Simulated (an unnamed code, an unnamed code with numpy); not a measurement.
# ZnSe (Stilleite) under biaxial strain, [001] free, part 3 of 3

How do the gap, the valleys and the masses of ZnSe (Stilleite) change in a film strained to its substrate, grown along [001]?

unnamed code; DFT r2SCAN, spin-orbit coupling, plane waves, PAW; PAW set soft_1.

So far, gap on the ground-state mesh (eV): step 2 (tight relaxation) 1.74; step 8 (band edges, strain +0.5 %) 1.71; step 10 (band edges, strain -1 %) 1.75; step 12 (band edges, strain +1 %) 1.67; step 14 (band edges, strain -1.5 %) 1.75.

**18. Band edges, strain -2 %**

The input, input.yaml:

```yaml
crystal:
  lattice:
    - [0.0, 2.7767685495, 2.8983969209]
    - [2.7767685495, 0.0, 2.8983969209]
    - [2.7767685495, 2.7767685495, 0.0]
  atoms:
    - { symbol: Zn, position: [0.0, 0.0, 0.0] }
    - { symbol: Se, position: [0.75, 0.75, 0.75] }
kpoints:
  mp_grid: { grid: [6, 6, 6] }
hamiltonian:
  xc: r2scan
  pseudopotentials: { kind: paw_fr, paw: { folder: soft_1 } }
scf:
  occupations: { method: gaussian, width: 0.01 }
  n_extra_bands: 16
output:
  eigenvalues: true
  eigenstates:
    kpoints:
      - [0.0, 0.0, 0.0]
      - [0.0, 0.003535492, 0.003535492]
      - [0.003535492, 0.0, 0.003535492]
      - [0.003690354, 0.003690354, 0.0]
      - [0.00249997, 0.00249997, 0.00499994]
      - [-0.00249997, 0.00249997, 0.0]
      - [0.002609474, 0.005109444, 0.00249997]
      - [-0.002609474, -0.000109504, 0.00249997]
      [... 98 more points cut here ...]
magnetization:
  noncollinear: true
  spin_orbit: true
checkpoint:
  read: start.run
  write: ck
  compress: false
  write_wavefunctions: false
  write_every: 100000
```

Command:

```sh
$ dft run input.yaml --threads 4 --pin off --max-ram 9216MiB --backend cpu --events-out ev --progress --plain --runs-dir out
```

Numbers of over 12 decimals in the logs are rounded to 6 here.

The program printed:

```text
[...]
Crystal: 2 atoms, lattice volume = 44.696 Å³
Basis set: ecut = 500 eV, 1131 PW (Γ), exchange–correlation on 120×120×120 points (64 copies of the dense FFT grid, shifted against one another)
Bands: 44, of which v1, the nominal top of the filled ones, is band 28 counted from 1 (27 counted from 0)
Symmetry: 8 space group operations + 8 with time reversal
[...]
k-point 0: bands = [... 24 lower, 6.5575, 6.5575, 6.6567, 6.6567, 8.4047, 8.4047, 12.7032, 12.7032, ... 12 higher]
  k-point 1: bands = [... 24 lower, 6.0674, 6.0781, 6.3487, 6.3616, 9.6029, 9.6046, 12.7971, 12.8233, ... 12 higher]
  k-point 2: bands = [... 24 lower, 5.5970, 5.5990, 5.9203, 5.9311, 9.6904, 9.6916, 13.3136, 13.3176, ... 12 higher]
  k-point 29: bands = [... 24 lower, 4.2492, 4.2492, 4.4253, 4.4253, 9.9267, 9.9267, 10.6321, 10.6321, ... 12 higher]
[key lines of the parts left out:]
SCF converged after 3 iterations
Magnetization: |M| = 0.0000 μB,  M = (+0.0000, +0.0000, +0.0000) μB
Free energy (F): -8799.985138 eV
Fermi energy:    7.530697 eV
```

It took 37 s on 4 threads of AMD EPYC (Zen 3), shared host; peak memory 0.76 GiB; 2.3 min of CPU time.

Principal masses from central differences at 0.008 and 0.03 1/Å; none where several bands meet, where no mass tensor could be fitted or where the gap at the point is too small for a parabola. Band extrema:

```
      band  point  k1  k2  k3  valleys in the zone  degeneracy  E - E_VBM (eV)  direct gap there (eV)  m1 (m_e)  m2 (m_e)  m3 (m_e)  DOS mass of one valley (m_e)  conductivity mass (m_e)  non-parabolicity (1/eV)
conduction      Γ   0   0   0                    1           2           1.748                  1.748     0.124     0.124     0.126                         0.125                    0.125                        -
   valence      Γ   0   0   0                    1           2               0                  1.748     0.203     0.203      0.56                         0.285                    0.258                        -
```

The gap is 1.748 eV, +9 meV against the first member of the series.

**19. Cell, strain +2 %**

The cell differs from the one that the last finished run ended in (a 4.014 → 4.000 Å, b 4.014 → 4.000 Å, c 3.927 → 4.087 Å, α 60.7 → 59.3°, β 60.7 → 59.3°, γ 58.6 → 61.4°).

input.yaml, the sections that differ from step 18:

```yaml
crystal:
  lattice:
    - [0.0, 2.8901060413, 2.7659546908]
    - [2.8901060413, 0.0, 2.7659546908]
    - [2.8901060413, 2.8901060413, 0.0]
  atoms:
    - { symbol: Zn, position: [0.0, 0.0, 0.0] }
    - { symbol: Se, position: [0.75, 0.75, 0.75] }
scf:
  occupations: { method: gaussian, width: 0.02 }
output:
  forces: true
  stress: true
  eigenvalues: true
# kpoints, hamiltonian, magnetization: as in step 18
# checkpoint: removed
```

The program printed:

```text
[...]
Crystal: 2 atoms, lattice volume = 46.206 Å³
Basis set: ecut = 500 eV, 1187 PW (Γ), exchange–correlation on 120×120×120 points (64 copies of the dense FFT grid, shifted against one another)
Bands: 36, of which v1, the nominal top of the filled ones, is band 28 counted from 1 (27 counted from 0)
Symmetry: 8 space group operations + 8 with time reversal
[...]
k-point 0: bands = [... 24 lower, 6.0960, 6.0960, 6.2081, 6.2081, 7.8132, 7.8132, 12.2666, 12.2666, ... 4 higher]
  k-point 1: bands = [... 24 lower, 5.6394, 5.6465, 5.9090, 5.9223, 9.0277, 9.0301, 12.3206, 12.3464, ... 4 higher]
  k-point 2: bands = [... 24 lower, 5.1934, 5.1968, 5.5023, 5.5134, 9.1702, 9.1706, 12.8662, 12.8669, ... 4 higher]
  k-point 29: bands = [... 24 lower, 3.6124, 3.6124, 3.7791, 3.7791, 9.2697, 9.2697, 9.6147, 9.6147, ... 4 higher]
[key lines of the parts left out:]
SCF converged after 8 iterations
Magnetization: |M| = 0.0000 μB,  M = (+0.0000, +0.0000, +0.0000) μB
Free energy (F): -8799.985944 eV
Fermi energy:    7.010641 eV
P = ⅓ Tr σ = -1.0203 GPa (-10.203 kbar)
```

Wall time 15 s (4 threads); peak memory 0.76 GiB; 52 s of CPU time.

With a free strain of -2.38 %, built into this cell, the stress on the free axis is gone.

**20. Band edges, strain +2 %**

input.yaml, the sections that differ from step 19:

```yaml
scf:
  occupations: { method: gaussian, width: 0.01 }
  n_extra_bands: 16
output:
  eigenvalues: true
  eigenstates:
    kpoints:
      - [0.0, 0.0, 0.0]
      - [0.0, 0.003679797, 0.003679797]
      - [0.003679797, 0.0, 0.003679797]
      - [0.003521723, 0.003521723, 0.0]
      - [0.00260201, 0.00260201, 0.005204019]
      - [-0.00260201, 0.00260201, 0.0]
      - [0.002490234, 0.005092244, 0.00260201]
      - [-0.002490234, 0.000111775, 0.00260201]
      [... 98 more points cut here ...]
checkpoint:
  read: start.run
  write: ck
  compress: false
  write_wavefunctions: false
  write_every: 100000
# crystal, kpoints, hamiltonian, magnetization: as in step 19
```

The program printed:

```text
[...]
Crystal: 2 atoms, lattice volume = 46.206 Å³
Basis set: ecut = 500 eV, 1187 PW (Γ), exchange–correlation on 120×120×120 points (64 copies of the dense FFT grid, shifted against one another)
Bands: 44, of which v1, the nominal top of the filled ones, is band 28 counted from 1 (27 counted from 0)
Symmetry: 8 space group operations + 8 with time reversal
[...]
k-point 0: bands = [... 24 lower, 6.0960, 6.0960, 6.2081, 6.2081, 7.8132, 7.8132, 12.2666, 12.2666, ... 12 higher]
  k-point 1: bands = [... 24 lower, 5.6394, 5.6465, 5.9090, 5.9223, 9.0277, 9.0301, 12.3206, 12.3464, ... 12 higher]
  k-point 2: bands = [... 24 lower, 5.1934, 5.1968, 5.5024, 5.5134, 9.1702, 9.1706, 12.8662, 12.8669, ... 12 higher]
  k-point 29: bands = [... 24 lower, 3.6124, 3.6124, 3.7791, 3.7791, 9.2697, 9.2697, 9.6147, 9.6147, ... 12 higher]
[key lines of the parts left out:]
SCF converged after 3 iterations
Magnetization: |M| = 0.0000 μB,  M = (+0.0000, +0.0000, +0.0000) μB
Free energy (F): -8799.985944 eV
Fermi energy:    7.010651 eV
```

It took 47 s on 4 threads; peak memory 0.76 GiB; 2.9 min of CPU time.

Principal masses from central differences at 0.008 and 0.03 1/Å; none where several bands meet, where no mass tensor could be fitted or where the gap at the point is too small for a parabola. Band extrema:

```
      band  point  k1  k2  k3  valleys in the zone  degeneracy  E - E_VBM (eV)  direct gap there (eV)  m1 (m_e)  m2 (m_e)  m3 (m_e)  DOS mass of one valley (m_e)  conductivity mass (m_e)  non-parabolicity (1/eV)
conduction      Γ   0   0   0                    1           2           1.605                  1.605     0.119      0.12      0.12                          0.12                     0.12                     0.62
   valence      Γ   0   0   0                    1           2               0                  1.605     0.144      0.41      0.41                         0.289                    0.253                        -
```

The gap is 1.605 eV, -134 meV against the first member of the series.

**21. The series**

This step: DFT r2SCAN, spin-orbit coupling, plane waves, PAW; PAW set soft_1 (unnamed code with numpy post-processing).

In-plane strain imposed, axis 001 free. Series, by row:

```
imposed strain  strain of the first free axis  strain of the second free axis  pressure (GPa)  volume (Å³/atom)  gap (eV)  VBM  CBM  electron conductivity mass (m_e)  hole conductivity mass (m_e)  next valence level below the top (eV)
         -0.02                        0.02293                               -            1.16             22.35     1.748    Γ    Γ                             0.125                         0.258                                 0.0993
        -0.015                        0.01726                               -            0.85             22.45     1.747    Γ    Γ                             0.124                         0.259                                 0.0771
         -0.01                        0.01151                               -            0.56             22.55     1.746    Γ    Γ                             0.124                             -                                 0.0528
        -0.005                        0.00575                               -            0.27             22.65     1.743    Γ    Γ                             0.123                             -                                 0.0269
             0                              0                               -           -0.01             22.75     1.739    Γ    Γ                             0.123                         0.726                                      -
         0.005                       -0.00575                               -           -0.28             22.84     1.706    Γ    Γ                             0.122                             -                                 0.0275
          0.01                       -0.01187                               -           -0.53             22.93     1.673    Γ    Γ                             0.121                             -                                 0.0562
         0.015                       -0.01783                               -           -0.78             23.02     1.639    Γ    Γ                             0.121                         0.255                                 0.0843
          0.02                       -0.02382                               -           -1.02              23.1     1.605    Γ    Γ                              0.12                         0.253                                 0.1121
```

**22. Summary of results**

| Quantity | Value |
| --- | --- |
| strain -2 % | gap 1.748 eV, electron conductivity mass 0.125 mₑ |
| strain -1.5 % | gap 1.747 eV, electron conductivity mass 0.124 mₑ |
| strain -1 % | gap 1.746 eV, electron conductivity mass 0.124 mₑ |
| strain -0.5 % | gap 1.743 eV, electron conductivity mass 0.123 mₑ |
| strain +0 % | gap 1.739 eV, electron conductivity mass 0.123 mₑ |
| strain +0.5 % | gap 1.706 eV, electron conductivity mass 0.122 mₑ |
| strain +1 % | gap 1.673 eV, electron conductivity mass 0.121 mₑ |
| strain +1.5 % | gap 1.639 eV, electron conductivity mass 0.121 mₑ |
| strain +2 % | gap 1.605 eV, electron conductivity mass 0.12 mₑ |

In words: Under compression the gap changes by +5 meV for each per cent of compression (line through 5 points, worst residual 1 meV). Under tension the gap changes by -67 meV for each per cent of tension (line through 5 points, worst residual 1 meV). At small strain the free axis responds with -1.16 times the imposed strain, which is −2C12/C11 in a cubic crystal. The strain splits the valence top: the next level lies 53 meV below it at -1 % and 56 meV below it at +1 %. The structure type is kept, and no dislocations or phase changes relieve the strain. Valleys keep the names that they have in the unstrained crystal. Masses in the series are curvatures where the edge is a single band and thermal averages where it is degenerate or crowded, so they are not all alike in kind. Semilocal functionals usually give gaps that are too small, and light masses that are too light along with them. The PAW files were made for PBE, whichever functional acts on the valence electrons.

[Launcher and loader lines and one remark on files are left out of these logs.]

[Logs are printed without paths, hosts, clocks, repeated set-up lines and the standing remarks that a program may print on its own settings, such as how far it seeks lower states.]

[Hosts, paths, dates, database ids (printed as entryN), source tags and the programs' standing remarks are cut or masked in the printed files.]
